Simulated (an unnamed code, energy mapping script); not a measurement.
# EuAg4Sb2: energy mapping under PBE+U (6 eV)

How strongly do the moments of EuAg4Sb2 couple under PBE+U (6 eV)? The plan is to run several orders and fit a Heisenberg model.

Calculated with the unnamed code; PBE with U = 6 eV on Eu f, ortho-atomic projectors; plane waves, U on orthogonalised atomic orbitals unless named otherwise, collinear spin, no spin–orbit coupling.

### 1. Starting point

It takes space group R-3m (No. 166, trigonal). The conventional cell has a = 4.724 Å, b = 4.724 Å, c = 24.689 Å, α = 90.00°, β = 90.00°, γ = 120.00°. Nearest to Eu lie 6 Sb at 3.32 Å and 8 Ag at 3.50 to 3.69 Å. Ag has 4 Sb at 2.82 to 3.16 Å and 9 Ag at 2.91 to 3.53 Å and 1 Eu at 3.50 Å nearest. Ag has 3 Sb at 2.79 Å and 7 Ag at 2.91 to 3.53 Å and 3 Eu at 3.69 Å nearest. Nearest to Sb lie 7 Ag at 2.79 to 3.16 Å and 3 Eu at 3.32 Å. Farther neighbours are not listed.

The U corrects the self-interaction that lets semilocal functionals spread d and f electrons too far. Its value here is typed, not computed.

### 2. A first run with parallel moments

One run in the crystal's own cell, under PBE with U = 5.4 eV on Eu f, ortho-atomic projectors, shows which elements keep a moment. Transition or f elements with 0.3 μB or more enter the spin model; moments induced on other atoms do not.

Input file input.yaml:

```yaml
crystal:
  lattice:
    - [2.36195, 1.363672468, 8.229666667]
    - [-2.36195, 1.363672468, 8.229666667]
    - [0.0, -2.727344937, 8.229666667]
  atoms:
    - { symbol: Eu, position: [0.0, 0.0, 0.0], spin: 7.0 }
    - { symbol: Ag, position: [0.14196, 0.14196, 0.14196] }
    - { symbol: Ag, position: [0.85804, 0.85804, 0.85804] }
    - { symbol: Ag, position: [0.43411, 0.43411, 0.43411] }
    - { symbol: Ag, position: [0.56589, 0.56589, 0.56589] }
    - { symbol: Sb, position: [0.25634, 0.25634, 0.25634] }
    - { symbol: Sb, position: [0.74366, 0.74366, 0.74366] }
magnetization:
  spin_polarized: true
kpoints:
  mp_grid: { grid: [8, 8, 8] }
hamiltonian:
  xc: pbe
  hubbard:
    sites: [{ species: Eu, l: f, u_eff: 5.4 }]
    projectors: ortho-atomic
scf:
  occupations: { method: fermi_dirac, width: 0.1 }
output:
  eigenvalues: true
```

Command:

```
> dft run input.yaml --threads 8 --pin off --max-ram 14336MiB --backend cpu --events-out ev --progress --plain --runs-dir out
```

Numbers of over 12 decimals in the logs are rounded to 6 here.

The program printed:

```text
basis.fft_grid_basis auto: the FFT boxes are laid along the combinations [[1, 0, -1], [0, 1, -1], [0, 0, 1]] of the cell's own vectors, 4.724, 4.724 and 8.670 Å long. The dense box has 32×32×60 points. Along the cell's own vectors, as sized, it would have 60×60×60, 3.52 times as many. Of the 12 symmetry operations that the crystal satisfies within crystal.symmetry.tolerance (time reversal apart; of a slab, those that [...]
Engine: dft, aarch64-unknown-linux-gnu
Pseudopotentials: kind: paw
Pseudopotential: Eu, paw, valence charge 17, recommended cutoff 420 eV (normal), Eu.paw
Pseudopotential: Ag, paw, valence charge 19, recommended cutoff 420 eV (normal), Ag.paw
Pseudopotential: Sb, paw, valence charge 15, recommended cutoff 420 eV (normal), Sb.paw
Functional definition: PBE
  parameter kappa = 0.804
  parameter beta = 0.066725
  exchange = pbe_x(kappa = kappa, mu = beta*pi^2/3)
  correlation = pbe_c(beta = beta)
Crystal: 7 atoms, lattice volume = 159.043 Å³
Basis set: ecut = 420 eV, 3105 PW (Γ), FFT grids on a1−a3, a2−a3, a3
Bands: 78, of which v1, the nominal top of the filled ones, is band 62 counted from 1 (61 counted from 0)
Symmetry: 12 space group operations
Space group: R-3m (ITA 166), of the structure as read, at distance tolerance 5.4e-5 Å
Magnetic group: BNS 166.97 (UNI 1327), of the structure as read, at distance tolerance 5.4e-5 Å
k-points: 65 of 512
Non-local potential: Eu, projectors of the file, l = 0: 3, l = 1: 2, l = 2: 2, l = 3: 3
Non-local potential: Ag, projectors of the file, l = 0: 3, l = 1: 2, l = 2: 2, l = 3: 1
Non-local potential: Sb, projectors of the file, l = 0: 2, l = 1: 2, l = 2: 2, l = 3: 2
PAW form: soft (Blöchl's): semilocal exchange-correlation on the pseudo side does not see the compensation charge
PAW one-centre angular grid: Eu, 590 points (default); XC on 64 Gauss nodes
PAW one-centre angular grid: Ag, 590 points (default); XC on 64 Gauss nodes
PAW one-centre angular grid: Sb, 590 points (default); XC on 64 Gauss nodes
Initial density: superposition of atomic densities (chi_scale 0.1, normalization cell, long waves kept (reshape's long-wave potential 0.06 eV rms))
Initial wavefunctions: pseudopotential atomic-orbital guess
Functional: x = pbe(κ = 0.804, μ = 0.219515), c = pbe(β = 0.066725)
SCF iter   1: F=—  HF=-52099.344758 eV  |F-HF|=—  |Δ(HF+E_count)|=         —  Δρ=4.17e-2 (↑4.17e-2 ↓2.97e-2)  dr2=8.64e0  dr2_m=5.64e-1  M=7.000 μB ∫|m|=7.170 μB  β_m=0.30  ethr=3.10e-3  ⟨swp⟩=6.1  Hψ=35015  notcnv=0  defer=3
preconditioner: auto → Kerker (q_TF=auto, 2.614 Å⁻¹)  [metal: Δε(μ)=0.009 eV  Ē_g=9.440 eV  σ=0.100 eV  W_gap=0.02  n_scr=42 (ndim 8)  ℏωp=24.5 eV  f_vac=0.000  D(μ)=1.42/eV (n_scr^D=2)]
[...]
SCF iter   4: F=—  HF=-52099.631484 eV  |F-HF|=—  |Δ(HF+E_count)|=   4.56e-5  Δρ=4.01e-5 (↑4.01e-5 ↓3.94e-5)  dr2=1.00e-4  dr2_m=2.19e-9  M=7.043 μB ∫|m|=7.214 μB  β_m=0.67  ethr=8.18e-8  ⟨swp⟩=2.0  Hψ=13896  notcnv=0
SCF iter   5: F=—  HF=-52099.631469 eV  |F-HF|=—  |Δ(HF+E_count)|=   1.53e-5  Δρ=4.21e-5 (↑4.21e-5 ↓1.39e-5)  dr2=1.09e-5  dr2_m=5.63e-7  M=7.043 μB ∫|m|=7.213 μB  β_m=0.57  ethr=8.16e-8  ⟨swp⟩=1.8  Hψ=10489  notcnv=0
SCF iter   6: F=—  HF=-52099.631466 eV  |F-HF|=—  |Δ(HF+E_count)|=   2.68e-6  Δρ=9.73e-6 (↑9.02e-6 ↓9.73e-6)  dr2=1.48e-6  dr2_m=5.86e-9  M=7.043 μB ∫|m|=7.213 μB  β_m=0.74  ethr=8.84e-9  ⟨swp⟩=2.2  Hψ=16141  notcnv=0
SCF iter   7: F=—  HF=-52099.631466 eV  |F-HF|=—  |Δ(HF+E_count)|=   1.68e-7  Δρ=4.07e-6 (↑3.90e-6 ↓4.07e-6)  dr2=1.72e-7  dr2_m=1.51e-10  M=7.043 μB ∫|m|=7.213 μB  β_m=0.87  ethr=1.20e-9  ⟨swp⟩=2.0  Hψ=12198  notcnv=0
SCF iter   8: F=-52099.631466 eV  HF=-52099.631466 eV  |F-HF|=3.73e-9  |Δ(HF+E_count)|=   1.07e-8  Δρ=1.64e-6 (↑1.64e-6 ↓1.48e-6)  dr2=2.28e-8  dr2_m=3.10e-10  M=7.043 μB ∫|m|=7.213 μB  ethr=8.13e-11  ⟨swp⟩=4.7  Hψ=28407  notcnv=0
SCF 1 converged in 8 iterations: F = -52099.631466 eV  dr2 = 2.28e-8
[...]
SCF converged after 16 iterations (8 of them in the search for the orbital order of the open f shells)
Magnetization: 7.0426 μB (65.0213 up, 57.9787 down)
Absolute magnetization: 7.2160 μB (∫|ρ↑−ρ↓|, with the PAW one-centre terms)
Spin contamination: 0.0542 ħ² per cell (⟨S²⟩ above its minimum at these occupations)
Per-site moments (μB) at R_I (Å): [(6.944870, 1.371324), (-0.00273765, 1.164870), (-0.00273765, 1.164870), (-0.0054319, 1.150808), (-0.0054319, 1.150808), (-0.019333, 1.150808), (-0.019333, 1.150808)]
Free energy (F): -52099.631466 eV
Harris-Foulkes:  -52099.631466 eV  (|F-HF|=3.73e-9)
Internal energy: -52099.594220 eV  (E = F + TS)
E sigma→0 (E₀):  -52099.612843 eV
Entropy (-TS):   -0.037247 eV (-5.321 meV/atom)
Fermi energy:    13.875234 eV
--- Per-component energies (eV) ---
  E_band       = -1414.619755
  E_kinetic    = 2875.885967
  E_local      = -16867.463676  (includes V_loc(G=0)·N_el)
  E_nonlocal   = 1528.831478
  E_hartree    = 7635.506576
  E_xc         = -1193.724216
  E_vxc        = -1335.447217  (∫ρ·V_xc dr)
  E_hubbard    = 0.149869  (on-site DFT+U / exact-exchange correction)
  E_vhub       = -18.494921  (the Hubbard potential's part of the band-sum identity)
  E_paw        = -31154.710422  (= ΣΔE_a)
  E_vpaw       = -2868.955522  (= ΣTr[D̂ρ^β])
  E_aug_tail   = 0.001267  (compensation charges beyond the density's cutoff)
  E_ewald      = -14924.071064
  E_smearing   = -0.037247  (= −TS)
  E_closure    = 0.000000  (closes the sum)
  Σ components = -52099.631466   (vs F -52099.631466, Δ=0.00e0)
--- Band table (eV; the first three rows and the last of 130) ---
  k-point 0 ↑: bands = [... 58 lower, 12.0645, 12.0961, 13.2449, 13.2449, 13.3947, 13.9248, 14.5519, 14.5519, ... 12 higher]
  k-point 1 ↑: bands = [... 58 lower, 12.0611, 12.0830, 12.4756, 13.0641, 13.1396, 13.8147, 13.9745, 14.7782, ... 12 higher]
  k-point 2 ↑: bands = [... 58 lower, 12.0490, 12.0569, 12.0857, 12.2620, 12.5961, 13.1514, 13.5022, 14.6348, ... 12 higher]
  k-point 64 ↓: bands = [... 58 lower, 14.3234, 14.8844, 16.2459, 16.2459, 16.6220, 17.3089, 17.3089, 17.5814, ... 12 higher]
Occupation matrices written to <dir>
```

It took 34 s on 8 threads of Arm Neoverse V2, shared host; peak memory 1.7 GiB; 4.2 min of CPU time.

Spin moment in the sphere by atom:

| atom | spin moment in the sphere (μB) |
| --- | --- |
| Eu1 | 6.94 |
| Ag2 | 0.00 |
| Ag3 | 0.00 |
| Ag4 | -0.01 |
| Ag5 | -0.01 |
| Sb6 | -0.02 |
| Sb7 | -0.02 |

The run ends ferromagnetic; Eu carries the moments.

### 3. A run to fix the orbital filling

A corrected shell can settle in several orbital fillings. One parallel run, with an occupation width a fifth wider than the orders use, therefore is to supply the occupation matrices. All orders start from them.

input.yaml: that of step 2 with these lines changed.

```diff
@@ -20,6 +20,6 @@
   hubbard:
-    sites: [{ species: Eu, l: f, u_eff: 5.4 }]
+    sites: [{ species: Eu, l: f, u_eff: 6.0 }]
     projectors: ortho-atomic
 scf:
-  occupations: { method: fermi_dirac, width: 0.1 }
+  occupations: { method: fermi_dirac, width: 0.12 }
 output:
```

The program printed:

```text
[...]
band count auto-derived: 79 (N_el = 123.0; filled up to band 62; 78 by the electrons, moments and atoms)
[...]
Crystal: 7 atoms, lattice volume = 159.043 Å³
Basis set: ecut = 420 eV, 3105 PW (Γ), FFT grids on a1−a3, a2−a3, a3
Bands: 79, of which v1, the nominal top of the filled ones, is band 62 counted from 1 (61 counted from 0)
Symmetry: 12 space group operations
[...]
k-points: 65 of 512
[...]
SCF iter   1: F=—  HF=-52099.287146 eV  |F-HF|=—  |Δ(HF+E_count)|=         —  Δρ=4.28e-2 (↑4.28e-2 ↓2.98e-2)  dr2=8.92e0  dr2_m=5.89e-1  M=7.021 μB ∫|m|=7.189 μB  β_m=0.30  ethr=3.10e-3  ⟨swp⟩=6.2  Hψ=36614  notcnv=0  defer=19
[...]
SCF iter   8: F=-52099.623771 eV  HF=-52099.623771 eV  |F-HF|=1.26e-9  |Δ(HF+E_count)|=   1.40e-8  Δρ=1.20e-6 (↑1.19e-6 ↓1.20e-6)  dr2=1.38e-8  dr2_m=4.66e-11  M=7.044 μB ∫|m|=7.214 μB  ethr=8.13e-11  ⟨swp⟩=4.3  Hψ=27301  notcnv=0
SCF 1 converged in 8 iterations: F = -52099.623771 eV  dr2 = 1.38e-8
[...]
SCF converged after 16 iterations (8 of them in the search for the orbital order of the open f shells)
Magnetization: 7.0437 μB (65.0219 up, 57.9781 down)
Absolute magnetization: 7.2164 μB (∫|ρ↑−ρ↓|, with the PAW one-centre terms)
[...]
Per-site moments (μB) at R_I (Å): [(6.949836, 1.371324), (-0.00295705, 1.164870), (-0.00295705, 1.164870), (-0.00551005, 1.150808), (-0.00551005, 1.150808), (-0.019073, 1.150808), (-0.019073, 1.150808)]
Free energy (F): -52099.623771 eV
[...]
Internal energy: -52099.569245 eV  (E = F + TS)
E sigma→0 (E₀):  -52099.596508 eV
Entropy (-TS):   -0.054526 eV (-7.789 meV/atom)
Fermi energy:    13.871887 eV
[...]
--- Band table (eV; the first three rows and the last of 130) ---
  k-point 0 ↑: bands = [... 58 lower, 11.8177, 11.8473, 13.2461, 13.2461, 13.3523, 13.9253, 14.5421, 14.5421, ... 13 higher]
  k-point 1 ↑: bands = [... 58 lower, 11.8153, 11.8355, 12.4217, 13.0425, 13.1377, 13.7978, 13.9653, 14.7784, ... 13 higher]
  k-point 2 ↑: bands = [... 58 lower, 11.8085, 11.8095, 11.8551, 12.0982, 12.5779, 13.1296, 13.4911, 14.6362, ... 13 higher]
  k-point 64 ↓: bands = [... 58 lower, 14.3225, 14.8844, 16.2491, 16.2491, 16.6269, 17.3106, 17.3106, 17.5844, ... 13 higher]
Occupation matrices written to <dir>
```

Wall time 37 s (8 threads); peak memory 1.7 GiB; 4.6 min of CPU time.

Numbers from this step:

| Property | Result |
| --- | --- |
| final state | ferromagnetic |
| electrons in the corrected shells | 6.965 e |
| largest moment | 6.95 μB |

(Continued in part 2 of 3.)

[Logs and program files are shortened in this print: banners, set-up blocks, solver, clock and traceback lines can be left out without a mark of their own.]

[Logs are printed without paths, hosts, clocks, repeated set-up lines and the standing remarks that a program may print on its own settings, such as how far it seeks lower states.]

[Hosts, paths, dates, database ids (printed as entryN), source tags and the programs' standing remarks are cut or masked in the printed files.]

[Where a cell is said to come from a database of computed structures, the database is the Materials Project.]
